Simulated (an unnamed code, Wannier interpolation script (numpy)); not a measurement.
# TaN: Hall response under strain

How sensitive is the Hall response of TaN to the lattice?

Program: the unnamed code. Level of theory: PBE, plane waves, spinors with spin–orbit coupling; Wannier interpolation. Results are calculated unless marked as measured.

Most raw output is cut from this account.

**1. Set-up**

It takes space group P-6m2 (No. 187, hexagonal). Conventional cell: a = 2.938 Å, b = 2.938 Å, c = 2.883 Å, α = 90.00°, β = 90.00°, γ = 120.00°. Nearest to Ta lie 6 N at 2.23 Å. Nearest to N lie 6 Ta at 2.23 Å. Farther neighbours and most contacts between anions are not listed.

The cell is taken from the Crystallography Open Database. 

**2. SCF on spinors, the unnamed code**

A spin Hall current needs spin–orbit coupling here, so the states are spinors from the start. The run fixes the density and the energy scale for the windows of the Wannier step. A path through the zone is solved too, as a test for the model.

input.yaml reads:

```yaml
crystal:
  lattice:
    - [2.938, 0.0, 0.0]
    - [-1.469, 2.5443826363, 0.0]
    - [0.0, 0.0, 2.883]
  atoms:
    - { symbol: Ta, position: [0.3333333333, 0.6666666667, 0.5] }
    - { symbol: "N", position: [0.0, 0.0, 0.0] }
kpoints:
  mp_grid: { grid: [8, 8, 7] }
  band_path:
    path:
      - [0.0, 0.0, 0.0]
      - [0.5, 0.0, 0.0]
      - [0.3333333333, 0.3333333333, 0.0]
      - [0.0, 0.0, 0.0]
      - [0.0, 0.0, 0.5]
      - [0.5, 0.0, 0.5]
    npoints: 15
scf:
  occupations: { method: fermi_dirac, width: 0.05 }
  n_extra_bands: 12
  max_iter: 120
hamiltonian:
  xc: pbe
magnetization:
  noncollinear: true
  spin_orbit: true
output:
  write_bands: true
  eigenvalues: true
checkpoint:
  write: ck
```

Command:

```sh
$ dft run input.yaml --threads 2 --pin off --max-ram 5120MiB --backend cpu --events-out ev --progress --plain --runs-dir out
```

Wall time 4.8 s (2 threads of Arm Neoverse V2, shared host); peak memory 0.36 GiB.

Numbers from this step:

- Fermi energy: 20.41 eV

The run, held to time reversal, converged; its Fermi energy lies at 20.41 eV on this program's zero.

**3. Overlaps and projections**

Hall sums need up to millions of k-points, far too many to solve directly. Wannier functions carry the Hamiltonian from a coarse mesh to any point. States in the frozen window are kept exactly on the mesh, and the wide outer window gives the s and p orbitals states to project on.

Trial orbitals: Ta 6s, Ta 5d, N 2s and N 2p (20 spinor functions). The windows are counted from the Fermi energy of the run before: outer to 17.2 eV above it, frozen to 3.0 eV.

input.yaml, the sections that differ from step 2:

```yaml
kpoints:
  mp_grid: { grid: [8, 8, 7] }
checkpoint:
  read: ck
output:
  wannier:
    kmesh: [5, 5, 5]
    projections:
      - { species: Ta, l: s, shell: 6 }
      - { species: Ta, l: d, shell: 5 }
      - { species: "N", l: s, shell: 2 }
      - { species: "N", l: p, shell: 2 }
    seedname: w
    disentanglement:
      window: [2.33, 37.63]
      frozen_window: [2.33, 23.41]
      conv_tol: 1.0e-07
      mix: 1.0
    minimise: true
    conv_tol: 1.0e-05
    max_iter: 1500
    write_tb: true
# crystal, scf, hamiltonian, magnetization: as in step 2
```

Elapsed: 10 s, on 2 threads; peak memory 0.4 GiB; 18 s of CPU time.

Numbers from this step:

```yaml
gauge_invariant_spread: 18.74 Å²
total_spread: 21.40 Å²
line_searches_of_the_spread: 170
subspace_iterations: 90
mean_miss_of_frozen_states_between_mesh_points: 0.006843 eV
```

**4. Berry-phase sums**

Now the model is summed over the zone. Several meshes show the convergence; the finer ones use the symmetry of the state to skip equivalent points.

A script picks the subspace from the projections, lowers the spread by a short descent, and takes spin and orbital operators from the orthonormalised projections. Pairs of states closer than 0.02 eV are damped in the spin and orbital sums (the key broadening serves the optics alone). Meshes are rounded to multiples of the Wannier mesh, and the results are averaged over the point group, which imposes its zeros and equalities. The tops of the windows are set anew from the energies on the Wannier mesh. 

berry.in reads:

```
seed = w
model = projections
fermi_energy = 20.41263
temperature = 100
threads = 2
electrons = 10
meshes = 30 30 30  65 65 65  95 95 95
reduce_mesh = true
outer_window = 2.33 36.77
frozen_window = 2.33 23.41
subspace_iterations = 15
spread_steps = 150
start = atomic
broadening = 0.05
plane = -0.5 -0.5 -0.0  1 0 0  0 1 0
plane_points = 61
node_window = 0.2
node_mesh = 14
bands_file = bands.tsv
path = 0 0 0  0.5 -0 0  0.33333333 0.33333333 0  0 0 0  0 0 0.5  0.5 -0 0.5
check_window = 1.5
```

Command:

```sh
$ python berry.py berry.in
```

The job ended after 42 s (2 threads; peak memory 0.22 GiB; 76 s of CPU time).

The model misses the run's bands near the Fermi energy by more than 50 meV r.m.s. or 400 meV, so its sums are not taken as properties.

This step gave:

* least singular value of the projections: 0.2560
* miss along the path near the Fermi energy, r.m.s.: 0.07109 eV
* miss along the path near the Fermi energy, largest: 0.3139 eV

**5. Self-consistent run, the unnamed code**

The cell is changed (volume strain -0.030, counted from the unstrained cell), and the chain is run anew.

The cell differs from the one that the last finished run ended in (a 2.938 → 2.908 Å, b 2.938 → 2.908 Å, c 2.883 → 2.854 Å).

input.yaml, the sections that differ from step 3:

```yaml
crystal:
  lattice:
    - [2.9083212, 0.0, 0.0]
    - [-1.4541606, 2.51868004, 0.0]
    - [0.0, 0.0, 2.8538768]
  atoms:
    - { symbol: Ta, position: [0.3333333333, 0.6666666667, 0.5] }
    - { symbol: "N", position: [0.0, 0.0, 0.0] }
kpoints:
  mp_grid: { grid: [8, 8, 7] }
  band_path:
    path:
      - [0.0, 0.0, 0.0]
      - [0.5000000001, -2.0e-10, 0.0]
      - [0.3333333334, 0.3333333331, 0.0]
      - [0.0, 0.0, 0.0]
      - [0.0, 0.0, 0.5]
      - [0.5000000001, -2.0e-10, 0.5]
    npoints: 15
output:
  write_bands: true
  eigenvalues: true
checkpoint:
  write: ck
# scf, hamiltonian, magnetization: as in step 3
```

Command:

```sh
$ dft run input.yaml --threads 2 --pin off --max-ram 5120MiB --backend cpu --events-out ev --progress --plain --runs-dir out
```

It took 4.6 s on 2 threads; peak memory 0.36 GiB.

Read from the output:

```
Fermi energy : 21.11 eV
```

The run, held to time reversal, converged; its Fermi energy lies at 21.11 eV on this program's zero.

**6. Overlaps and projections**

The Wannier step is made anew for this run.

Trial orbitals: Ta 6s, Ta 5d, N 2s and N 2p (20 spinor functions). The windows are counted from the Fermi energy of the run before: outer to 17.7 eV above it, frozen to 3.0 eV.

input.yaml, the sections that differ from step 5:

```yaml
kpoints:
  mp_grid: { grid: [8, 8, 7] }
checkpoint:
  read: ck
output:
  wannier:
    kmesh: [5, 5, 5]
    projections:
      - { species: Ta, l: s, shell: 6 }
      - { species: Ta, l: d, shell: 5 }
      - { species: "N", l: s, shell: 2 }
      - { species: "N", l: p, shell: 2 }
    seedname: w
    disentanglement: { window: [2.79, 38.82], frozen_window: [2.79, 24.11] }
# crystal, scf, hamiltonian, magnetization: as in step 5
```

Run time: 5.6 s. Hardware: 2 threads; peak memory 0.4 GiB; 10 s of CPU time.

The run wrote the overlaps, projections and energies for the next step.

**7. Berry-phase sums**

The script again builds its own model from the overlaps and sums it.

berry.in reads:

```
seed = w
model = projections
fermi_energy = 21.10653
temperature = 100
threads = 2
electrons = 10
meshes = 30 30 30  65 65 65  95 95 95
reduce_mesh = true
outer_window = 2.79 37.89
frozen_window = 2.79 24.11
subspace_iterations = 15
spread_steps = 150
start = atomic
broadening = 0.2
plane = -0.5 -0.5 -0.0  1 0 0  0 1 0
plane_points = 61
node_window = 0.2
node_mesh = 14
bands_file = bands.tsv
path = 0 0 0  0.5 -2e-10 0  0.33333333 0.33333333 0  0 0 0  0 0 0.5  0.5 -2e-10 0.5
check_window = 1.5
```

Command:

```sh
$ python berry.py berry.in
```

Run time: 42 s. Hardware: 2 threads; peak memory 0.22 GiB.

The model misses the run's bands near the Fermi energy by more than 50 meV r.m.s. or 400 meV, so its sums are not taken as properties.

Read from the output:

```
least singular value of the projections            : 0.2448
miss along the path near the Fermi energy, r.m.s.  : 0.06894 eV
miss along the path near the Fermi energy, largest : 0.2996 eV
```

**8. SCF on spinors, the unnamed code**

The cell is changed (axial strain +0.080, counted from the unstrained cell), and the chain is run anew.

The cell differs from the one that the last finished run ended in (a 2.908 → 2.827 Å, b 2.908 → 2.827 Å, c 2.854 → 3.114 Å).

input.yaml, the sections that differ from step 6:

```yaml
crystal:
  lattice:
    - [2.82709182, 0.0, 0.0]
    - [-1.41354591, 2.44833333, 0.0]
    - [0.0, 0.0, 3.11364]
  atoms:
    - { symbol: Ta, position: [0.3333333333, 0.6666666667, 0.5] }
    - { symbol: "N", position: [0.0, 0.0, 0.0] }
kpoints:
  mp_grid: { grid: [9, 9, 7] }
  band_path:
    path:
      - [0.0, 0.0, 0.0]
      - [0.5000000004, -5.0e-10, 0.0]
      - [0.3333333336, 0.3333333326, 0.0]
      - [0.0, 0.0, 0.0]
      - [0.0, 0.0, 0.5]
      - [0.5000000004, -5.0e-10, 0.5]
    npoints: 15
output:
  write_bands: true
  eigenvalues: true
checkpoint:
  write: ck
# scf, hamiltonian, magnetization: as in step 6
```

Command:

```sh
$ dft run input.yaml --threads 2 --pin off --max-ram 5120MiB --backend cpu --events-out ev --progress --plain --runs-dir out
```

The job ended after 5.6 s (2 threads; peak memory 0.38 GiB; 11 s of CPU time).

This step gave:

```yaml
fermi_energy: 20.28 eV
```

The run, held to time reversal, converged; its Fermi energy lies at 20.28 eV on this program's zero.

**9. The Wannier set**

Trial orbitals: Ta 6s, Ta 5d, N 2s and N 2p (20 spinor functions). The windows are counted from the Fermi energy of the run before: outer to 17.7 eV above it, frozen to 3.0 eV.

input.yaml, the sections that differ from step 8:

```yaml
kpoints:
  mp_grid: { grid: [9, 9, 7] }
checkpoint:
  read: ck
output:
  wannier:
    kmesh: [6, 6, 5]
    projections:
      - { species: Ta, l: s, shell: 6 }
      - { species: Ta, l: d, shell: 5 }
      - { species: "N", l: s, shell: 2 }
      - { species: "N", l: p, shell: 2 }
    seedname: w
    disentanglement: { window: [2.48, 37.94], frozen_window: [2.48, 23.28] }
# crystal, scf, hamiltonian, magnetization: as in step 8
```

The job ended after 7.4 s (2 threads; peak memory 0.46 GiB; 14 s of CPU time).

The run wrote the overlaps, projections and energies for the next step.

**10. Sums over the zone**

berry.in reads:

```
seed = w
model = projections
fermi_energy = 20.27540
temperature = 100
threads = 2
electrons = 10
meshes = 30 30 25  66 66 55  102 102 85
reduce_mesh = true
outer_window = 2.48 36.65
frozen_window = 2.48 23.28
subspace_iterations = 15
spread_steps = 150
start = atomic
broadening = 0.1
plane = -0.5 -0.0 -0.5  1 0 0  0 0 1
plane_points = 61
node_window = 0.2
node_mesh = 14
bands_file = bands.tsv
path = 0 0 0  0.5 -5e-10 0  0.33333333 0.33333333 0  0 0 0  0 0 0.5  0.5 -5e-10 0.5
check_window = 1.5
```

Command:

```sh
$ python berry.py berry.in
```

Run time: 46 s. Hardware: 2 threads; peak memory 0.3 GiB.

Counting electrons on the dense mesh moves the Fermi energy by -94 meV from the typed one; the mesh and smearing of the self-consistent run and the miss of the model all enter. All sums of the script use the moved value.

The model follows the run's bands within 1.5 eV of the Fermi energy to 45 meV r.m.s. and 256 meV at worst, inside the 50 and 400 meV that were set as limits.

On the meshes from coarse to fine the spin Hall component z:xy at 100 K reads -259, -275 and -275 (hbar/e) S/cm. The last step changes it by under 1 %, so at the Fermi energy the sum has settled for this model.

**11. Summary of results**

| Item | Value |
| --- | --- |
| comparison | none obtained |

What this shows: Fewer than two runs gave values that stand (unstrained: the model missed its limits and volume strain -0.030: the model missed its limits), so the series gives no comparison.

[Logs and program files are shortened in this print: banners, set-up blocks, solver, clock and traceback lines can be left out without a mark of their own.]

[Logs are printed without paths, hosts, clocks, repeated set-up lines and the standing remarks that a program may print on its own settings, such as how far it seeks lower states.]

[Hosts, paths, dates, database ids (printed as entryN), source tags and the programs' standing remarks are cut or masked in the printed files.]

[Where a cell is said to come from a database of computed structures, the database is the Materials Project.]

[Lattice constants of own cells that a recipe calls measured were typed without a cited source.]
